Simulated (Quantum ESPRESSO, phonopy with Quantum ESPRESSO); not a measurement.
# Grüneisen parameters and expansion of PbS (Fm-3m)

Which modes of PbS drive its thermal expansion?

Program: Quantum ESPRESSO 7.5. Level of theory: DFT PBE+D3(BJ), scalar-relativistic, plane waves, GBRV ultrasoft pseudopotentials. Results are calculated unless marked as measured.

Report form: the programs' logs are mostly left out.

The database entry behind the starting cell differs from later determinations by our own check (about 0.1 % short), so it need not match the best structure at ambient conditions.

## Step 1: Starting point

Symmetry: Fm-3m, No. 225, cubic system. Conventional cell: a = 5.931 Å, b = 5.931 Å, c = 5.931 Å, α = 90.00°, β = 90.00°, γ = 90.00°. Nearest to Pb lie 6 S at 2.97 Å. Nearest to S lie 6 Pb at 2.97 Å. Farther neighbours and most contacts between anions are not listed.

Structure file:

```cif
data_structure
_symmetry_space_group_name_H-M 'Fm-3m'
_symmetry_Int_Tables_number 225
_cell_length_a 5.9315
_cell_length_b 5.9315
_cell_length_c 5.9315
_cell_angle_alpha 90.000
_cell_angle_beta 90.000
_cell_angle_gamma 90.000
_cell_volume 208.69
loop_
_atom_site_label
_atom_site_type_symbol
_atom_site_symmetry_multiplicity
_atom_site_Wyckoff_symbol
_atom_site_fract_x
_atom_site_fract_y
_atom_site_fract_z
_atom_site_occupancy
Pb1 Pb 4 a 0.00000 0.00000 0.00000 1
S1 S 4 b 0.50000 0.00000 0.00000 1
```

## Step 2: A first coarse run

Before spending time, one coarse run tells the gap and the pressure of the starting cell.

Contents of probe.in:

```
 &control
    calculation='scf',
    prefix='x',
    outdir='./tmp',
    pseudo_dir='./pseudo',
    tprnfor=.true.,
    tstress=.true.,
    verbosity='high',
 /
 &system
    ibrav=0,
    nat=2,
    ntyp=2,
    ecutwfc=40.0,
    ecutrho=240.0,
    occupations='smearing',
    smearing='gaussian',
    degauss=0.01,
    vdw_corr='grimme-d3',
    dftd3_version=4,
    dftd3_threebody=.false.,
 /
 &electrons
    conv_thr=1.0d-07,
    mixing_beta=0.7,
    electron_maxstep=100,
 /
ATOMIC_SPECIES
 Pb    207.2000  Pb.upf
 S      32.0600  S.upf
CELL_PARAMETERS angstrom
     0.000000000    2.965750000    2.965750000
     2.965750000    0.000000000    2.965750000
     2.965750000    2.965750000    0.000000000
ATOMIC_POSITIONS crystal
 Pb     0.000000000   0.000000000   0.000000000
 S      0.500000000   0.500000000   0.500000000
K_POINTS automatic
 6 6 6 0 0 0
```

Command:

```
$ OMP_NUM_THREADS=1 mpirun -n 8 pw.x -nk 8 -in probe.in > probe.out
```

Elapsed: 3.1 s, on 8 MPI ranks of Arm Neoverse N1, shared host; 24 s of CPU time.

This step gave:

- volume per atom: 26.09 Å³
- pressure: -0.05300 GPa
- gap on the k-mesh: 0.3695 eV

The start is under -0.053 GPa at this level and looks like an insulator or semiconductor on this mesh.

## Step 3: Finding the static equilibrium

Phonons are second derivatives about a minimum, so cell and atoms are relaxed first, inside the symmetry of the start.

Contents of relax.in:

```
 &control
    calculation='vc-relax',
    prefix='x',
    outdir='./tmp',
    pseudo_dir='./pseudo',
    tprnfor=.true.,
    tstress=.true.,
    forc_conv_thr=2.0d-05,
    etot_conv_thr=1.0d-07,
    nstep=40,
 /
 &system
    ibrav=0,
    nat=2,
    ntyp=2,
    ecutwfc=40.0,
    ecutrho=240.0,
    occupations='fixed',
    nbnd=12,
    vdw_corr='grimme-d3',
    dftd3_version=4,
    dftd3_threebody=.false.,
 /
 &electrons
    conv_thr=1.0d-11,
    mixing_beta=0.7,
    electron_maxstep=100,
 /
 &ions
 /
 &cell
    press_conv_thr=0.1,
 /
ATOMIC_SPECIES
 Pb    207.2000  Pb.upf
 S      32.0600  S.upf
CELL_PARAMETERS angstrom
     0.000000000    2.965750000    2.965750000
     2.965750000    0.000000000    2.965750000
     2.965750000    2.965750000    0.000000000
ATOMIC_POSITIONS crystal
 Pb     0.000000000   0.000000000   0.000000000
 S      0.500000000   0.500000000   0.500000000
K_POINTS automatic
 10 10 10 0 0 0
```

Command:

```
$ OMP_NUM_THREADS=1 mpirun -n 8 pw.x -nk 8 -in relax.in > relax.out
```

Elapsed: 24 s, on 8 MPI ranks.

Little changed from the start: no atom moved by 0.005 Å and no cell edge by 0.1 %.

This step gave:

* volume per atom: 26.06 Å³
* pressure: 0 GPa
* gap on the k-mesh: 0.3640 eV

After the last step pw.x solved the final cell once more on a basis chosen for it, which moves the energy without moving the atoms.

## Step 4: Self-consistent run

A tight ground state at this cell gives the energy and pressure of this member.

Contents of scf.in:

```
 &control
    calculation='scf',
    prefix='x',
    outdir='./tmp',
    pseudo_dir='./pseudo',
    tprnfor=.true.,
    tstress=.true.,
 /
 &system
    ibrav=0,
    nat=2,
    ntyp=2,
    ecutwfc=40.0,
    ecutrho=240.0,
    occupations='fixed',
    nbnd=12,
    vdw_corr='grimme-d3',
    dftd3_version=4,
    dftd3_threebody=.false.,
 /
 &electrons
    conv_thr=1.0d-12,
    mixing_beta=0.7,
    electron_maxstep=100,
 /
ATOMIC_SPECIES
 Pb    207.2000  Pb.upf
 S      32.0600  S.upf
CELL_PARAMETERS angstrom
     0.000000000    2.964732094    2.964732094
     2.964732094    0.000000000    2.964732094
     2.964732094    2.964732094    0.000000000
ATOMIC_POSITIONS crystal
 Pb     0.000000000   0.000000000   0.000000000
 S      0.500000000   0.500000000   0.500000000
K_POINTS automatic
 10 10 10 0 0 0
```

Command:

```
$ OMP_NUM_THREADS=1 mpirun -n 8 pw.x -nk 8 -in scf.in > scf.out
```

Run time: 8.2 s. Hardware: 8 MPI ranks; 65 s of CPU time.

On a basis chosen for the relaxed cell the pressure is 0 GPa, small enough for phonons.

## Step 5: Ph1.000 field d3hess

Contents of d3hess.in:

```
 &input
    prefix='x',
    outdir='./tmp',
    step=0.001,
 /
```

Command:

```
$ d3hess.x -in d3hess.in > d3hess.out
```

Run time: 2.6 s. Hardware: 1 thread.

## Step 6: Born charges and dielectric tensor

In a polar crystal the Born charges and ε∞ give the long-range dipole term that a finite supercell misses.

Contents of ph.in:

```
phonons
 &inputph
    prefix='x',
    outdir='./tmp',
    fildyn='x.dyn',
    tr2_ph=1.0d-18,
    epsil=.true.,
 /
0.000000000 0.000000000 0.000000000
```

scf.in is that of step 4.

Command:

```
$ OMP_NUM_THREADS=1 mpirun -n 8 ph.x -nk 8 -in ph.in > ph.out
```

The job ended after 1.8 min (8 MPI ranks; 14 min of CPU time).

Numbers from this step:

```yaml
gamma_frequencies: 4.59, 4.59, 4.59, 72.04, 72.04, 72.04 cm⁻¹ (negative: imaginary)
gamma_symmetry: T_1u G_15 G_4- I, T_1u G_15 G_4- I, T_1u G_15 G_4- I, T_1u G_15 G_4- I, T_1u G_15 G_4- I, T_1u G_15 G_4- I
```

ε∞:

```
19.65  0.00  0.00
 0.00 19.65  0.00
 0.00  0.00 19.65
```

Born charge (rows field, columns displacement), before the sum rule (e), principal values of the symmetric part by kind of site:

```tsv
atom	atoms with these values	low	middle	high	mean
Pb1	1	4.20	4.20	4.20	4.20
S2	1	-4.20	-4.20	-4.20	-4.20
```

In full for Pb1:

```
4.20 0.00 0.00
0.00 4.20 0.00
0.00 0.00 4.20
```

The Born charges sum to zero within 0.0017 e; the rest is removed before use. Acoustic frequencies in this log differ from zero by the error of the sum rule, which ph.x does not impose.

## Step 7: Forces on a displaced cell, k-mesh 4×4×4

One atom (for the harmonic constants) or a pair of atoms (for the cubic ones) is moved by a few hundredths of an ångström; the forces on all atoms give a column of force constants. The threshold is tight because the forces are small.

System of this step: PbS. The structure is orthorhombic, space group Imm2 (No. 44). The conventional cell has a = 8.386 Å, b = 11.859 Å, c = 8.386 Å, α = 90.00°, β = 90.00°, γ = 90.00°. Pb has 6 S at 2.96 Å nearest. Nearest to Pb lie 6 S at 2.96 Å. Nearest to Pb lie 6 S at 2.96 to 2.98 Å. Pb has 6 S at 2.95 to 2.96 Å nearest. Nearest to S lie 6 Pb at 2.95 to 2.98 Å. S has 6 Pb at 2.96 Å nearest. Farther neighbours and most contacts between anions are not listed.

Contents of disp-00002.in:

```
 &control
    calculation='scf',
    prefix='x',
    outdir='./tmp',
    pseudo_dir='./pseudo',
    tprnfor=.true.,
    disk_io='none',
 /
 &system
    ibrav=0,
    nat=16,
    ntyp=2,
    ecutwfc=40.0,
    ecutrho=240.0,
    occupations='fixed',
    nbnd=82,
    vdw_corr='grimme-d3',
    dftd3_version=4,
    dftd3_threebody=.false.,
 /
 &electrons
    conv_thr=1.0d-11,
    mixing_beta=0.7,
    electron_maxstep=100,
 /
ATOMIC_SPECIES
 Pb    207.2000  Pb.upf
 S      32.0600  S.upf
CELL_PARAMETERS angstrom
     0.000000000    5.929464188    5.929464188
     5.929464188    0.000000000    5.929464188
     5.929464188    5.929464188    0.000000000
ATOMIC_POSITIONS crystal
 Pb     0.000000000   0.000000000   0.000000000
 Pb     0.500000000   0.000000000   0.000000000
 Pb     0.000000000   0.500000000   0.000000000
 Pb     0.500000000   0.500000000   0.000000000
 Pb     0.000000000   0.000000000   0.500000000
 Pb     0.500000000   0.000000000   0.500000000
 Pb     0.000000000   0.500000000   0.500000000
 Pb     0.500000000   0.500000000   0.500000000
 S      0.252385061   0.250000000   0.250000000
 S      0.750000000   0.250000000   0.250000000
 S      0.250000000   0.750000000   0.250000000
 S      0.750000000   0.750000000   0.250000000
 S      0.250000000   0.250000000   0.750000000
 S      0.750000000   0.250000000   0.750000000
 S      0.250000000   0.750000000   0.750000000
 S      0.750000000   0.750000000   0.750000000
K_POINTS automatic
 4 4 4 0 0 0
```

Command:

```
$ OMP_NUM_THREADS=1 mpirun -n 4 pw.x -nk 4 -in disp-00002.in > disp-00002.out
```

Run time: 11 min. Hardware: 4 MPI ranks; 43 min of CPU time.

Numbers from this step:

| Quantity | Value |
| --- | --- |
| gap on the k-mesh | 0.3643 eV |

At this level the gap is 0.36 eV on the k-mesh of the self-consistent run, which can miss the band edges.

## Step 8: Forces on a displaced cell, k-mesh 4×4×4 (run 2)

disp-00001.in, as its differences from disp-00002.in of step 7:

```diff
@@ -33,3 +33,3 @@
 ATOMIC_POSITIONS crystal
- Pb     0.000000000   0.000000000   0.000000000
+ Pb     0.002385061   0.000000000   0.000000000
  Pb     0.500000000   0.000000000   0.000000000
@@ -41,3 +41,3 @@
  Pb     0.500000000   0.500000000   0.500000000
- S      0.252385061   0.250000000   0.250000000
+ S      0.250000000   0.250000000   0.250000000
  S      0.750000000   0.250000000   0.250000000
```

Command:

```
$ OMP_NUM_THREADS=1 mpirun -n 4 pw.x -nk 4 -in disp-00001.in > disp-00001.out
```

Wall time 12 min (4 MPI ranks); 47 min of CPU time.

## Step 9: Lattice dynamics at this volume, k-mesh 8×8×8, supercell k mesh 4×4×4

This step: DFT PBE+D3(BJ), scalar-relativistic, plane waves, GBRV ultrasoft pseudopotentials (phonopy with Quantum ESPRESSO 4.10.0 / 7.5).

Wall time 12 min (8 threads).

Numbers from this step:

- point group: m-3m
- highest frequency: 234.9 cm⁻¹
- Debye temperature from the second moment: 234 K
- lowest frequency on the path: 0 cm⁻¹
- zero-point energy: 0.04167 eV/cell
- Γ frequencies: 0, 0, 0, 67.6, 67.6, 67.6 cm⁻¹ (negative: imaginary)

Phonopy, LO-TO term from ph.x's tensors. The phonon branches at the labelled points (cm⁻¹):

```tsv
point	branch 1	branch 2	branch 3	branch 4	branch 5	branch 6
Γ	0	0	0	68	68	187
halfway	47	47	63	135	135	182
X	41	41	60	103	103	105
halfway	42	51	61	115	118	120
U	43	64	69	140	145	155
jump to K	43	64	69	140	145	155
halfway	37	57	81	153	161	208
Γ	0	0	0	68	68	187
halfway	41	41	79	146	146	212
L	53	53	108	197	197	235
halfway	48	58	91	171	174	198
W	57	61	61	145	145	150
halfway	50	51	62	125	127	128
X	41	41	60	103	103	105
```

Harmonic. Thermo, by row:

```tsv
T (K)	F_vib (meV/atom)	S (J/mol-atom/K)	C_V (J/mol-atom/K)
0	20.83	0	0
50	19.27	8.538	12.47
100	11.8	19.8	19.66
150	-0.78	28.35	22.25
200	-17.24	34.92	23.35
250	-36.75	40.19	23.89
300	-58.74	44.58	24.2
350	-82.84	48.33	24.39
400	-108.8	51.59	24.52
450	-136.2	54.49	24.61
500	-165.2	57.08	24.67
550	-195.4	59.44	24.71
600	-226.7	61.59	24.75
650	-259.2	63.57	24.78
700	-292.6	65.41	24.8
750	-326.9	67.12	24.82
800	-362.1	68.72	24.83
850	-398.1	70.23	24.84
900	-434.9	71.65	24.85
950	-472.4	72.99	24.86
1000	-510.5	74.27	24.87
```

Phonopy on the run's constants, 17x17x17 mesh, Gaussian sigma 2.0 cm⁻¹. The modes by wavenumber; read off at these points; values in 1/cm⁻¹/cell:

```tsv
wavenumber (cm⁻¹)	Pb	S
-5.0	1.2e-6	0
0.0	1.1e-4	1.9e-5
5.0	8.7e-6	0
10.0	3.9e-5	1.8e-6
15.0	6.9e-4	6.2e-5
20.0	0.00125	1.1e-4
25.0	0.00326	1.3e-4
30.0	0.00494	9.6e-5
35.0	0.0134	2.1e-4
40.0	0.0364	2.6e-4
45.0	0.107	5.2e-4
47.6	0.121	5.9e-4
50.0	0.0984	5.4e-4
55.0	0.0689	2.9e-4
60.0	0.0616	4.1e-4
65.0	0.0379	4.5e-4
70.0	0.0243	5.7e-4
75.0	0.0244	0.00114
80.0	0.0285	7.9e-4
85.0	0.0304	0.00105
90.0	0.0212	0.00175
95.0	0.0155	0.00123
100.0	0.0110	8.7e-4
105.0	0.00559	0.00422
110.0	5.4e-4	0.00633
115.0	1.1e-4	0.00774
120.0	1.1e-4	0.0113
125.0	1.3e-4	0.0137
130.0	1.3e-4	0.0197
135.0	1.4e-4	0.0246
140.0	1.5e-4	0.0297
145.0	1.3e-4	0.0388
150.0	1.2e-4	0.0412
155.0	1.2e-4	0.0437
160.0	1.0e-4	0.0430
165.0	1.1e-4	0.0469
170.0	9.4e-5	0.0395
175.0	1.3e-4	0.0400
180.0	1.0e-4	0.0251
185.0	1.4e-4	0.0278
190.0	4.9e-4	0.0240
195.0	5.9e-4	0.0190
200.0	6.0e-4	0.0209
205.0	5.4e-4	0.0182
210.0	3.2e-4	0.0149
215.0	1.4e-4	0.0110
220.0	9.4e-5	0.00712
225.0	3.1e-5	0.00643
230.0	1.1e-5	0.00341
235.0	0	8.3e-4
240.0	0	1.0e-5
245.0	0	0
```

No LO-TO term. The modes at Γ (shares of kinetic energy by element, %):

```tsv
mode	frequency (cm⁻¹)	symmetry	Pb %	S %
1	0.0	T1u	87	13
2	0.0	T1u	87	13
3	0.0	T1u	87	13
4	67.6	T1u	13	87
5	67.6	T1u	13	87
6	67.6	T1u	13	87
```

Displacements in mode 5 (67.6 cm⁻¹), the largest set to 1:
```
Pb1  0.00  0.00 -0.15
S2   0.00  0.00  1.00
```

No mode is imaginary beyond numerical noise along the path.

The time given is that of the 2 pw.x runs on displaced cells behind this step, not all of which are shown.

## Step 10: Ground state at this cell, V/V0 1.015

This step: DFT PBE+D3(BJ), scalar-relativistic, plane waves, GBRV ultrasoft pseudopotentials (Quantum ESPRESSO 7.5).

System of this step: PbS. Symmetry: Fm-3m, No. 225, cubic system. Conventional cell: a = 5.959 Å, b = 5.959 Å, c = 5.959 Å, α = 90.00°, β = 90.00°, γ = 90.00°. Nearest to Pb lie 6 S at 2.98 Å. S has 6 Pb at 2.98 Å nearest. Farther neighbours and most contacts between anions are not listed.

scf.in, as its differences from that of step 6:

```diff
@@ -29,5 +29,5 @@
 CELL_PARAMETERS angstrom
-     0.000000000    2.964732094    2.964732094
-     2.964732094    0.000000000    2.964732094
-     2.964732094    2.964732094    0.000000000
+     0.000000000    2.979482248    2.979482248
+     2.979482248    0.000000000    2.979482248
+     2.979482248    2.979482248    0.000000000
 ATOMIC_POSITIONS crystal
```

Command:

```
$ OMP_NUM_THREADS=1 mpirun -n 8 pw.x -nk 8 -in scf.in > scf.out
```

It took 12 s on 8 MPI ranks.

At this level the gap is 0.42 eV on the k-mesh of the self-consistent run, which can miss the band edges.

## Step 11: Ph1.015 field d3hess

d3hess.in is that of step 5.

Command:

```
$ d3hess.x -in d3hess.in > d3hess.out
```

The job ended after 2.5 s (1 thread).

## Step 12: Zone-centre response

ph.in is that of step 6.

scf.in is that of step 10.

Command:

```
$ OMP_NUM_THREADS=1 mpirun -n 8 ph.x -nk 8 -in ph.in > ph.out
```

Run time: 2.8 min. Hardware: 8 MPI ranks.

The Born charges sum to zero within 0.0025 e; the rest is removed before use. Acoustic frequencies in this log differ from zero by the error of the sum rule, which ph.x does not impose.

## Step 13: A displaced supercell, k-mesh 4×4×4

System of this step: PbS. It takes space group Imm2 (No. 44, orthorhombic). Conventional cell: a = 8.427 Å, b = 11.918 Å, c = 8.427 Å, α = 90.00°, β = 90.00°, γ = 90.00°. Pb has 6 S at 2.97 to 2.99 Å nearest. Pb has 6 S at 2.98 Å nearest. Nearest to Pb lie 6 S at 2.98 Å. Nearest to S lie 6 Pb at 2.98 Å. Farther neighbours and most contacts between anions are not listed.

disp-00001.in, as its differences from that of step 8:

```diff
@@ -29,7 +29,7 @@
 CELL_PARAMETERS angstrom
-     0.000000000    5.929464188    5.929464188
-     5.929464188    0.000000000    5.929464188
-     5.929464188    5.929464188    0.000000000
+     0.000000000    5.958964495    5.958964495
+     5.958964495    0.000000000    5.958964495
+     5.958964495    5.958964495    0.000000000
 ATOMIC_POSITIONS crystal
- Pb     0.002385061   0.000000000   0.000000000
+ Pb     0.002373254   0.000000000   0.000000000
  Pb     0.500000000   0.000000000   0.000000000
```

Command:

```
$ OMP_NUM_THREADS=1 mpirun -n 4 pw.x -nk 4 -in disp-00001.in > disp-00001.out
```

Wall time 14 min (4 MPI ranks); 56 min of CPU time.

## Step 14: Lattice dynamics at this volume, k-mesh 8×8×8, supercell k mesh 4×4×4 (run 2)

This step: DFT PBE+D3(BJ), scalar-relativistic, plane waves, GBRV ultrasoft pseudopotentials (phonopy with Quantum ESPRESSO 4.10.0 / 7.5).

Wall time 14 min (8 threads); 1.9 h of CPU time.

No mode is imaginary beyond numerical noise along the path. The highest zone-centre mode (no LO–TO term) moved by -15.1 % for a volume change of +1.5 %.

The time given is that of the 2 pw.x runs on displaced cells behind this step, not all of which are shown.

## Step 15: Ground state at this cell, V/V0 0.985

This step: DFT PBE+D3(BJ), scalar-relativistic, plane waves, GBRV ultrasoft pseudopotentials (Quantum ESPRESSO 7.5).

System of this step: PbS. Symmetry: Fm-3m, No. 225, cubic system. Conventional cell: a = 5.900 Å, b = 5.900 Å, c = 5.900 Å, α = 90.00°, β = 90.00°, γ = 90.00°. Pb has 6 S at 2.95 Å nearest. Nearest to S lie 6 Pb at 2.95 Å. Farther neighbours and most contacts between anions are not listed.

scf.in, as its differences from that of step 12:

```diff
@@ -29,5 +29,5 @@
 CELL_PARAMETERS angstrom
-     0.000000000    2.979482248    2.979482248
-     2.979482248    0.000000000    2.979482248
-     2.979482248    2.979482248    0.000000000
+     0.000000000    2.949833691    2.949833691
+     2.949833691    0.000000000    2.949833691
+     2.949833691    2.949833691    0.000000000
 ATOMIC_POSITIONS crystal
```

Command:

```
$ OMP_NUM_THREADS=1 mpirun -n 8 pw.x -nk 8 -in scf.in > scf.out
```

Wall time 7.9 s (8 MPI ranks).

The run ends at a pressure of 0.90 GPa.

## Step 16: Ph0.985 field d3hess

d3hess.in is that of step 11.

Command:

```
$ d3hess.x -in d3hess.in > d3hess.out
```

Run time: 2.6 s. Hardware: 1 thread.

## Step 17: Born charges and dielectric tensor

ph.in is that of step 12.

scf.in is that of step 15.

Command:

```
$ OMP_NUM_THREADS=1 mpirun -n 8 ph.x -nk 8 -in ph.in > ph.out
```

It took 1.8 min on 8 MPI ranks.

ε∞:

```
22.65  0.00  0.00
 0.00 22.65  0.00
 0.00  0.00 22.65
```

The Born charges sum to zero within 3.0e-5 e; the rest is removed before use. Acoustic frequencies in this log differ from zero by the error of the sum rule, which ph.x does not impose.

## Step 18: A displaced supercell, k-mesh 4×4×4 (run 2)

System of this step: PbS. It takes space group Imm2 (No. 44, orthorhombic). The conventional cell has a = 8.343 Å, b = 11.799 Å, c = 8.343 Å, α = 90.00°, β = 90.00°, γ = 90.00°. Pb has 6 S at 2.94 to 2.96 Å nearest. Pb has 6 S at 2.95 Å nearest. Nearest to Pb lie 6 S at 2.95 Å. Nearest to S lie 6 Pb at 2.95 Å. Farther neighbours and most contacts between anions are not listed.

disp-00001.in, as its differences from that of step 13:

```diff
@@ -29,7 +29,7 @@
 CELL_PARAMETERS angstrom
-     0.000000000    5.958964495    5.958964495
-     5.958964495    0.000000000    5.958964495
-     5.958964495    5.958964495    0.000000000
+     0.000000000    5.899667383    5.899667383
+     5.899667383    0.000000000    5.899667383
+     5.899667383    5.899667383    0.000000000
 ATOMIC_POSITIONS crystal
- Pb     0.002373254   0.000000000   0.000000000
+ Pb     0.002397107   0.000000000   0.000000000
  Pb     0.500000000   0.000000000   0.000000000
```

Command:

```
$ OMP_NUM_THREADS=1 mpirun -n 4 pw.x -nk 4 -in disp-00001.in > disp-00001.out
```

Elapsed: 12 min, on 4 MPI ranks.

## Step 19: Lattice dynamics at this volume, k-mesh 8×8×8, supercell k mesh 4×4×4 (run 3)

This step: DFT PBE+D3(BJ), scalar-relativistic, plane waves, GBRV ultrasoft pseudopotentials (phonopy with Quantum ESPRESSO 4.10.0 / 7.5).

Elapsed: 12 min, on 8 threads; 1.5 h of CPU time.

Phonopy, LO-TO term from ph.x's tensors. Phonon branches along the path, in cm⁻¹:

```tsv
point	branch 1	branch 2	branch 3	branch 4	branch 5	branch 6
Γ	0	0	0	76	76	177
halfway	49	49	65	142	142	178
X	41	41	62	105	110	110
halfway	43	52	64	120	121	126
U	45	67	71	146	149	160
jump to K	45	67	71	146	149	160
halfway	40	59	83	158	167	207
Γ	0	0	0	76	76	177
halfway	43	43	81	152	152	209
L	56	56	110	202	202	239
halfway	51	60	93	176	178	203
W	60	63	63	150	150	155
halfway	52	52	64	129	132	134
X	41	41	62	105	110	110
```

No mode is imaginary beyond numerical noise along the path. The highest zone-centre mode (no LO–TO term) moved by +12.7 % for a volume change of -1.5 %.

The time given is that of the 2 pw.x runs on displaced cells behind this step, not all of which are shown.

## Step 20: Ground state at this cell, V/V0 1.03

This step: DFT PBE+D3(BJ), scalar-relativistic, plane waves, GBRV ultrasoft pseudopotentials (Quantum ESPRESSO 7.5).

System of this step: PbS. Symmetry: Fm-3m, No. 225, cubic system. Conventional cell: a = 5.988 Å, b = 5.988 Å, c = 5.988 Å, α = 90.00°, β = 90.00°, γ = 90.00°. Nearest to Pb lie 6 S at 2.99 Å. Nearest to S lie 6 Pb at 2.99 Å. Farther neighbours and most contacts between anions are not listed.

scf.in, as its differences from that of step 17:

```diff
@@ -29,5 +29,5 @@
 CELL_PARAMETERS angstrom
-     0.000000000    2.949833691    2.949833691
-     2.949833691    0.000000000    2.949833691
-     2.949833691    2.949833691    0.000000000
+     0.000000000    2.994087786    2.994087786
+     2.994087786    0.000000000    2.994087786
+     2.994087786    2.994087786    0.000000000
 ATOMIC_POSITIONS crystal
```

Command:

```
$ OMP_NUM_THREADS=1 mpirun -n 8 pw.x -nk 8 -in scf.in > scf.out
```

It took 11 s on 8 MPI ranks; 87 s of CPU time.

The run ends at a pressure of -1.59 GPa.

## Step 21: Ph1.030 field d3hess

d3hess.in is that of step 16.

Command:

```
$ d3hess.x -in d3hess.in > d3hess.out
```

The job ended after 2.5 s (1 thread).

(Continued in part 2 of 2.)

[Logs are printed without paths, hosts, clocks, repeated set-up lines and the standing remarks that a program may print on its own settings, such as how far it seeks lower states.]

[Hosts, paths, dates, database ids (printed as entryN), source tags and the programs' standing remarks are cut or masked in the printed files.]

[A step with changed settings may run another functional than the one named; its input shows which.]

[Pressures of single members of a volume series are the stress at the run's cutoff; with an incomplete basis they can lie off −dE/dV of the same runs, and they are not shown converged.]
